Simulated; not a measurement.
# Angle-resolved view of the (100) face of fcc Ir (6-atom slab), part 2 of 3

Aim: the bands that angle-resolved photoemission would see on the (100) face of fcc Ir (6-atom slab), and the vacuum level. Spin–orbit coupling is left out of the bands unless a step names it.

DFT, PBEsol, plane-wave PAW, scalar-relativistic; PAW set soft_1.

So far, work function, upper face (eV): step 3 (relaxation) 5.69.

### Step 4. Bands by layer (continued)

A(k,E), middle over k along the path and E. Zero: Fermi level.

Values in eV⁻¹, 12 rows by 16 columns, each cell a mean:
```
1.86 0.71 0.47 0.81 0.93 0.96 1.34 1.11 1.25 1.14 1.74 0.77 0.82 0.93 0.96 1.34
0.88 1.26 0.51 1.04 1.18 0.80 0.64 0.67 1.08 1.09 0.71 0.88 1.15 1.18 0.80 0.64
0.52 1.23 1.07 1.56 1.38 1.34 1.20 1.11 0.67 0.99 0.48 0.92 1.37 1.38 1.34 1.20
1.25 1.57 1.01 1.22 1.55 1.09 0.49 0.35 0.75 1.29 0.59 1.18 1.38 1.55 1.09 0.49
0.43 0.83 2.17 1.48 1.31 0.83 1.13 1.15 1.16 0.79 1.10 1.03 1.33 1.31 0.83 1.13
0.19 0.47 1.01 1.03 1.08 1.04 1.07 1.10 0.78 0.69 0.83 1.41 1.06 1.08 1.04 1.07
0.77 0.72 0.86 1.85 1.77 2.77 2.19 1.66 1.31 1.06 1.70 1.37 1.91 1.77 2.77 2.19
0.18 0.92 1.11 0.67 0.54 1.38 2.20 2.50 1.46 0.57 1.16 1.70 0.71 0.54 1.38 2.20
0.87 1.19 1.84 0.67 0.63 0.71 0.64 0.75 1.11 1.14 1.00 1.28 0.70 0.63 0.71 0.64
0.70 1.41 1.47 0.59 0.54 0.48 0.48 0.64 1.21 1.14 0.99 1.00 0.56 0.54 0.48 0.48
1.25 1.71 0.85 0.74 0.54 0.66 0.38 0.36 1.37 2.12 1.78 0.81 0.74 0.54 0.66 0.38
1.97 0.90 0.38 1.03 1.02 0.76 0.61 0.93 1.00 0.80 0.87 0.63 1.01 1.02 0.76 0.61
```
Columns: k along the path (Å⁻¹) from 0 to 6.55 (not evenly spaced); rows upwards: E (eV) from -7.7 to 1.19.

Peaks of A(k,E) at the labelled points: for each region the eleven nearest the zero at most, each over 6 % of that point's highest, and the highest may be left out; weight and spread sum the levels within three half widths or 0.3 eV, so near peaks share levels. Peaks of the spectral function, the first 40 of 142 rows:

```
point  weight on  E (eV)  A (1/eV)  weight near the peak  rms spread of levels (eV)
(½,0)      total   -6.48     5.117                     2                          0
(½,0)      total   -5.92     4.891                     2                          0
(½,0)      total   -5.22     4.598                     2                          0
(½,0)      total   -3.46     4.383                     2                          0
(½,0)      total   -1.48     5.278                     4                      0.151
(½,0)      total   -1.22     5.303                     4                      0.151
(½,0)      total   -0.02     4.894                     2                          0
(½,0)      total    0.66     7.211                     4                       0.08
(½,0)        top   -6.48     2.051                 0.833                          0
(½,0)        top   -5.92     1.915                 0.795                          0
(½,0)        top   -5.22     1.478                 0.635                          0
(½,0)        top   -3.46     1.372                 0.624                          0
(½,0)        top    -1.5     1.871                 1.254                      0.148
(½,0)        top   -1.22     1.468                 1.254                      0.148
(½,0)        top   -0.02     2.142                 0.911                          0
(½,0)        top    0.64     2.364                 1.288                      0.079
(½,0)     middle   -7.14     3.511                 1.758                      0.053
(½,0)     middle   -6.48     1.011                 0.332                          0
(½,0)     middle   -5.92     1.061                 0.409                          0
(½,0)     middle    -5.2     1.642                 0.731                          0
(½,0)     middle   -3.46     1.638                 0.751                          0
(½,0)     middle   -1.46     1.542                  1.49                      0.142
(½,0)     middle    -1.2     2.385                  1.49                      0.142
(½,0)     middle       0     0.611                 0.177                          0
(½,0)     middle     0.7     2.559                 1.423                      0.079
    Γ      total    -4.2     3.192                     2                      0.162
    Γ      total   -3.74     5.971                     3                      0.077
    Γ      total   -3.18     5.163                     2                          0
    Γ      total   -2.72     3.484                     2                      0.165
    Γ      total   -2.36     3.941                     4                      0.254
    Γ      total   -2.12     5.399                     3                      0.135
    Γ      total   -1.16     6.982                     5                      0.211
    Γ      total   -0.72     6.423                     6                      0.291
    Γ      total    -0.3     3.373                     3                      0.191
    Γ      total     0.6      6.25                     5                      0.208
    Γ      total    0.96     6.535                     5                      0.194
    Γ        top   -3.76     1.605                  0.79                      0.081
    Γ        top   -3.18     2.059                 0.847                          0
    Γ        top   -2.72     1.052                 0.506                      0.163
    Γ        top   -2.12     1.645                  0.83                      0.126
```

The DOS has structure finer than the step of the table below, so its rows give means over 0.5 eV, whole bins alone (the curve runs from -12.7 to 1.02 eV). Peaks (eV: height): total -3.58: 10.8, -2.17: 8.10, -0.97: 8.17, 0.82: 8.76; Ir 5d -3.58: 9.95, -2.17: 7.51, -0.97: 7.49, 0.82: 8.25; Ir 6s -7.67: 1.33, -3.67: 0.542; Ir 6p* -3.67: 0.347, -2.67: 0.319, -2.08: 0.221, -0.97: 0.288.

* holds the states left over by the projection beside any projected weight of its own. Table of DOS by E, zero at the Fermi level; means over each step; values in states/eV/cell:

```
E (eV)   total    Ir 5d   Ir 6s   Ir 6p*
 -11.5  1.8e-5        0  1.8e-5        0
 -11.0  0.0566   1.4e-4  0.0560   4.0e-4
 -10.5   0.218  0.00146   0.214  0.00226
 -10.0   0.313  0.00658   0.302  0.00501
  -9.5   0.512   0.0215   0.480   0.0101
  -9.0   0.593   0.0510   0.528   0.0132
  -8.5   0.894    0.166   0.708   0.0202
  -8.0    2.18     1.04    1.11   0.0334
  -7.5    3.88     2.57    1.26   0.0490
  -7.0    6.26     4.97    1.22   0.0709
  -6.5    6.90     5.88   0.925   0.0942
  -6.0    6.03     5.32   0.604    0.112
  -5.5    5.29     4.93   0.220    0.139
  -5.0    6.42     6.03   0.226    0.164
  -4.5    6.11     5.60   0.349    0.159
  -4.0    7.27     6.59   0.447    0.235
  -3.5    10.1     9.30   0.481    0.296
  -3.0    6.46     5.99   0.291    0.182
  -2.5    6.91     6.34   0.327    0.244
  -2.0    7.24     6.67   0.372    0.197
  -1.5    6.49     5.95   0.346    0.192
  -1.0    7.55     6.91   0.382    0.263
  -0.5    7.11     6.50   0.383    0.223
   0.0    5.92     5.41   0.362    0.151
   0.5    7.63     7.11   0.350    0.172
```

Sums over each group's atoms; a table of it gives point samples, which can step over narrow peaks. DOS of the group against E, zero at the Fermi level; 7 of 10 lines; values in states/eV:

```
E (eV)  other layers: Ir 5d  layer 1: Ir 5d  layer 2: Ir 5d  layer 3: Ir 5d  middle: Ir 5d  other layers: Ir 6s  layer 1: Ir 6s
 -11.5                    0               0               0               0              0                    0               0
 -11.0               3.6e-5          1.2e-5          2.4e-5          4.8e-6         4.8e-6              0.00777         0.00131
 -10.5               5.5e-4          2.8e-4          2.7e-4          1.0e-4         1.0e-4               0.0450         0.00745
 -10.0              0.00203          7.8e-4         0.00125          6.1e-4         6.1e-4               0.0665          0.0129
  -9.5              0.00642         0.00228         0.00415         0.00343        0.00343                0.150          0.0339
  -9.0               0.0134         0.00543         0.00797          0.0102         0.0102                0.164          0.0358
  -8.5               0.0406          0.0135          0.0271          0.0351         0.0351                0.217          0.0529
  -8.0                0.237          0.0534           0.183           0.266          0.266                0.330          0.0866
  -7.5                0.649           0.130           0.519           0.610          0.610                0.372           0.100
  -7.0                 1.49           0.361            1.13            1.10           1.10                0.423           0.206
  -6.5                 2.10           0.606            1.49           0.837          0.837                0.363           0.259
  -6.0                 1.82           0.585            1.24           0.826          0.826                0.226           0.190
  -5.5                 1.70           0.717           0.982           0.739          0.739               0.0712          0.0380
  -5.0                 1.99           0.895            1.09            1.16           1.16               0.0759          0.0530
  -4.5                 1.60           0.717           0.884            1.22           1.22                0.118          0.0795
  -4.0                 1.89           0.840            1.05            1.27           1.27                0.134          0.0819
  -3.5                 3.05            1.45            1.60            1.76           1.76                0.151          0.0795
  -3.0                 2.08            1.20           0.874           0.680          0.680               0.0849          0.0473
  -2.5                 2.25            1.60           0.656           0.845          0.845                0.123          0.0877
  -2.0                 2.22            1.54           0.681            1.13           1.13                0.137           0.122
  -1.5                 2.09            1.32           0.774           0.841          0.841                0.134           0.108
  -1.0                 2.57            1.61           0.967            1.08           1.08                0.168           0.124
  -0.5                 2.49            1.60           0.896           0.778          0.778                0.161           0.116
   0.0                 1.87            1.05           0.823           0.743          0.743                0.159           0.120
   0.5                 2.46            1.22            1.24            1.16           1.16                0.149           0.104
```

This run's widths, added to any smearing of the DOS itself: Gaussian 0.35 eV, Lorentzian 0.2 eV plus 0.08 an eV of depth. Intensity against binding energy, zero at the Fermi level; values in % of the maximum within 13 eV:

```
binding energy (eV)  21.2 eV  40.8 eV  1486.7 eV  5414.7 eV
                 -1     4.07     4.05       3.88       3.83
                  0     47.1     48.1       44.2       43.3
                  1     95.6     99.0       89.2       87.1
                  2     91.9     94.9       86.4       84.6
                  3     91.5     91.2       86.9       85.4
                  4     82.5     71.1       84.9       85.8
                  5     69.1     59.1       71.1       71.6
                  6     61.1     49.5       64.2       65.5
                  7     45.7     32.7       51.2       54.1
                  8     16.5     11.1       19.8       22.2
                  9     5.13     3.74       6.34       7.62
                 10     2.46     1.88       3.08       3.82
                 11     1.48     1.17       1.75       2.05
                 12        -    0.818       1.13       1.24
```

Maxima picked by a test of local sharpness, so broad peaks and shoulders can be missing; peaks within 0.45 eV of a curve's cut are left out. Valence peaks, by row:

```
photon energy (eV)  binding energy (eV)  height (% of the maximum within 13 eV)  main shell  its share (%)
              21.2                 6.15                                    61.4       Ir 5d          99.57
              21.2                 5.05                                   69.15       Ir 5d          99.69
              21.2                 3.45                                     100       Ir 5d          99.69
              21.2                  2.2                                   93.45       Ir 5d           99.7
              21.2                  0.9                                   96.03       Ir 5d          99.66
              40.8                 5.05                                   59.27       Ir 5d          99.91
              40.8                  3.3                                   92.11       Ir 5d          99.92
              40.8                  2.4                                   97.93       Ir 5d          99.93
              40.8                 0.85                                     100       Ir 5d          99.91
              1487                  6.2                                      65       Ir 5d          97.88
              1487                  3.5                                     100       Ir 5d          99.07
              1487                 2.15                                   87.25       Ir 5d          99.07
              1487                 0.95                                   89.42       Ir 5d          99.02
              5415                 6.25                                   66.73       Ir 5d          95.37
              5415                  3.5                                     100       Ir 5d          97.94
              5415                 2.15                                    85.3       Ir 5d          97.97
              5415                 0.95                                   87.29       Ir 5d          97.86
```

The planar mean, electrostatic potential oscillates, so the rows of the table below give means over windows of 1.91 Å about each position, cut where the curve ends. Its maxima inside the range that stand out by 2 % of the span (Å: eV): 7.5: -6.44, 9.3: -4.94, 11.3: -4.90, 13.3: -4.94, 15.1: -6.44. Its minima: 6.6: -21.3, 8.5: -21.8, 10.3: -21.8, 12.3: -21.8, 14.1: -21.8, 15.9: -21.3.

From the Fermi level. Table of planar mean, electrostatic potential by z; means over each step:

```
z (Å)  planar mean, electrostatic potential (eV)
 0.95                                       5.68
 2.86                                       5.68
 4.77                                       4.28
 6.68                                      -13.5
 8.59                                      -14.2
10.50                                      -14.0
12.41                                      -14.0
14.32                                      -14.5
16.23                                      -12.0
18.14                                       5.15
20.05                                       5.68
21.96                                       5.68
```

Shapes are the site's partial DOS without matrix elements, which overweights lines from ligand s bands. The intensity, Ir L-beta5 by emission energy less the core level's binding energy, zero at the Fermi level; read off at these points:

emission energy less the core level's binding energy (eV), intensity, Ir L-beta5 (% of the unpolarised maximum) and a bar from the least value:
```
   -12.50       15.0 
   -12.00       16.9 #
   -11.50       19.2 #
   -11.00       21.9 ##
   -10.50       25.2 ####
   -10.00       29.1 #####
    -9.50       33.8 #######
    -9.00       39.3 #########
    -8.50       45.6 ###########
    -8.00       52.7 #############
    -7.50       60.1 ################
    -7.00       67.6 ###################
    -6.50       74.7 #####################
    -6.00       81.3 #######################
    -5.50       87.1 #########################
    -5.00       92.0 ###########################
    -4.50       95.8 #############################
    -4.00       98.5 #############################
    -3.50       99.9 ##############################
    -3.28      100.0 ##############################
    -3.00       99.7 ##############################
    -2.50       98.0 #############################
    -2.00       94.7 ############################
    -1.50       89.8 ##########################
    -1.00       83.3 ########################
    -0.50       75.5 #####################
     0.00       66.8 ##################
     0.50       57.9 ###############
     1.00       49.4 ############
```

Shapes are the site's partial DOS without matrix elements, which overweights lines from ligand s bands. Emission peaks, by row:

```
      line  energy (eV)  height (%)
Ir L-beta5         -3.3         100
```

Recipe: projected DOS times atomic cross section and asymmetry factor (linear light, 54.7° from the polarisation), occupied states only, Fermi edge at 77 K, a Lorentzian width of 0.2 eV growing by 0.08 eV per eV of binding energy, and a resolution of 0.35 eV. Each atom is damped by exp[−depth/(λ cos θ)], θ = 75° from the normal, λ from the universal curve. Curves are cut 10 eV under the photon energy, above any shell that the free atom's threshold puts out of reach, or at the lower edge of the window: 11.2 eV at 21.2 eV, 12.7 eV at 40.8 eV, 12.7 eV at 1486.7 eV and 12.7 eV at 5414.7 eV. A star in tables and legends marks shells that hold the states left over by the projection (2.1 % of the filled ones), a stand-in for orbitals that the files don't project on. Matrix elements of the solid and inelastic losses aren't modelled, nor non-dipole terms, which matter above 3 keV.

Share of each shell in the spectrum's area (%), by photon energy:

```
shell  21.2 eV  40.8 eV  1486.7 eV  5414.7 eV
Ir 6s      0.2      0.1        1.6        3.7
Ir 5d     99.6     99.9       98.2       96.1
```

Regions along c: top from 13.2 to 20.0 Å, middle from 9.4 to 13.2 Å.

States with weight above 0.08 nearest the zero at (½,0) of the zone, within the window kept, -8.0 to 1.2 eV (levels that the program groups as degenerate share a row):

```
E (eV)  weight, total  weight, top  weight, middle
 -7.06           2.00         0.67            0.66
 -6.48           2.00         0.83            0.33
 -5.91           2.00         0.80            0.41
 -5.21           2.00         0.64            0.73
 -3.47           2.00         0.62            0.75
 -1.50           2.00         0.76            0.49
 -1.20           2.00         0.50            1.00
 -0.02           2.00         0.91            0.18
  0.58           2.00         0.69            0.62
  0.74           2.00         0.60            0.80
```

States with weight above 0.08 nearest the zero at Γ of the zone, within the window kept, -8.0 to 1.2 eV (levels that the program groups as degenerate share a row):

```
E (eV)  weight, total  weight, top  weight, middle
 -1.16           1.00         0.34            0.32
 -1.10           1.00         0.27            0.46
 -0.87           1.00         0.44            0.11
 -0.70           2.00         0.56            0.87
 -0.29           1.00         0.25            0.50
  0.42           1.00         0.17            0.66
  0.60           2.00         0.91            0.18
  0.93           1.00         0.46            0.09
  0.96           1.00         0.48            0.03
  1.06           1.00         0.39            0.22
```

States with weight above 0.08 nearest the zero at (0,½) of the zone, within the window kept, -8.0 to 1.2 eV (levels that the program groups as degenerate share a row):

```
E (eV)  weight, total  weight, top  weight, middle
 -3.86           2.00         0.52            0.96
 -3.43           2.00         0.92            0.15
 -3.37           2.00         0.82            0.35
 -2.48           2.00         0.67            0.65
 -2.38           2.00         0.62            0.76
 -0.65           2.00         0.47            1.06
 -0.54           2.00         0.76            0.49
  0.42           2.00         0.91            0.18
  0.95           2.00         0.66            0.68
  1.13           2.00         0.70            0.60
```

States with weight above 0.08 nearest the zero at (½,½) of the zone, within the window kept, -8.0 to 1.2 eV (levels that the program groups as degenerate share a row):

```
E (eV)  weight, total  weight, top  weight, middle
 -3.86           2.00         0.52            0.96
 -3.43           2.00         0.92            0.15
 -3.37           2.00         0.82            0.35
 -2.48           2.00         0.67            0.65
 -2.38           2.00         0.62            0.76
 -0.65           2.00         0.47            1.06
 -0.54           2.00         0.76            0.49
  0.42           2.00         0.91            0.18
  0.95           2.00         0.66            0.68
  1.13           2.00         0.70            0.60
```

The largest force component on a free atom is 0.066 eV/Å, so the geometry isn't quite at rest for these settings. At the Fermi level the DOS is 5.64 states/eV a cell, and on the broadened curves Ir 5d holds 91 % of the total there.

The run (SCF, states at listed k-points and DOS, PBEsol, Ir, 6 atoms, k-mesh 20×20×1, cutoff 420 eV) took 20 s on 4 threads of Arm Neoverse V1, shared host.

(Continued in part 3 of 3.)

[Logs are printed without paths, hosts, clocks, repeated set-up lines and the standing remarks that a program may print on its own settings, such as how far it seeks lower states.]

[Hosts, paths, dates, database ids (printed as entryN), source tags and the programs' standing remarks are cut or masked in the printed files.]

[Maps of the electrostatic potential energy from the program leave out the sawtooth potential of an applied field or a dipole correction, so their vacuum need not be flat; work functions include it.]
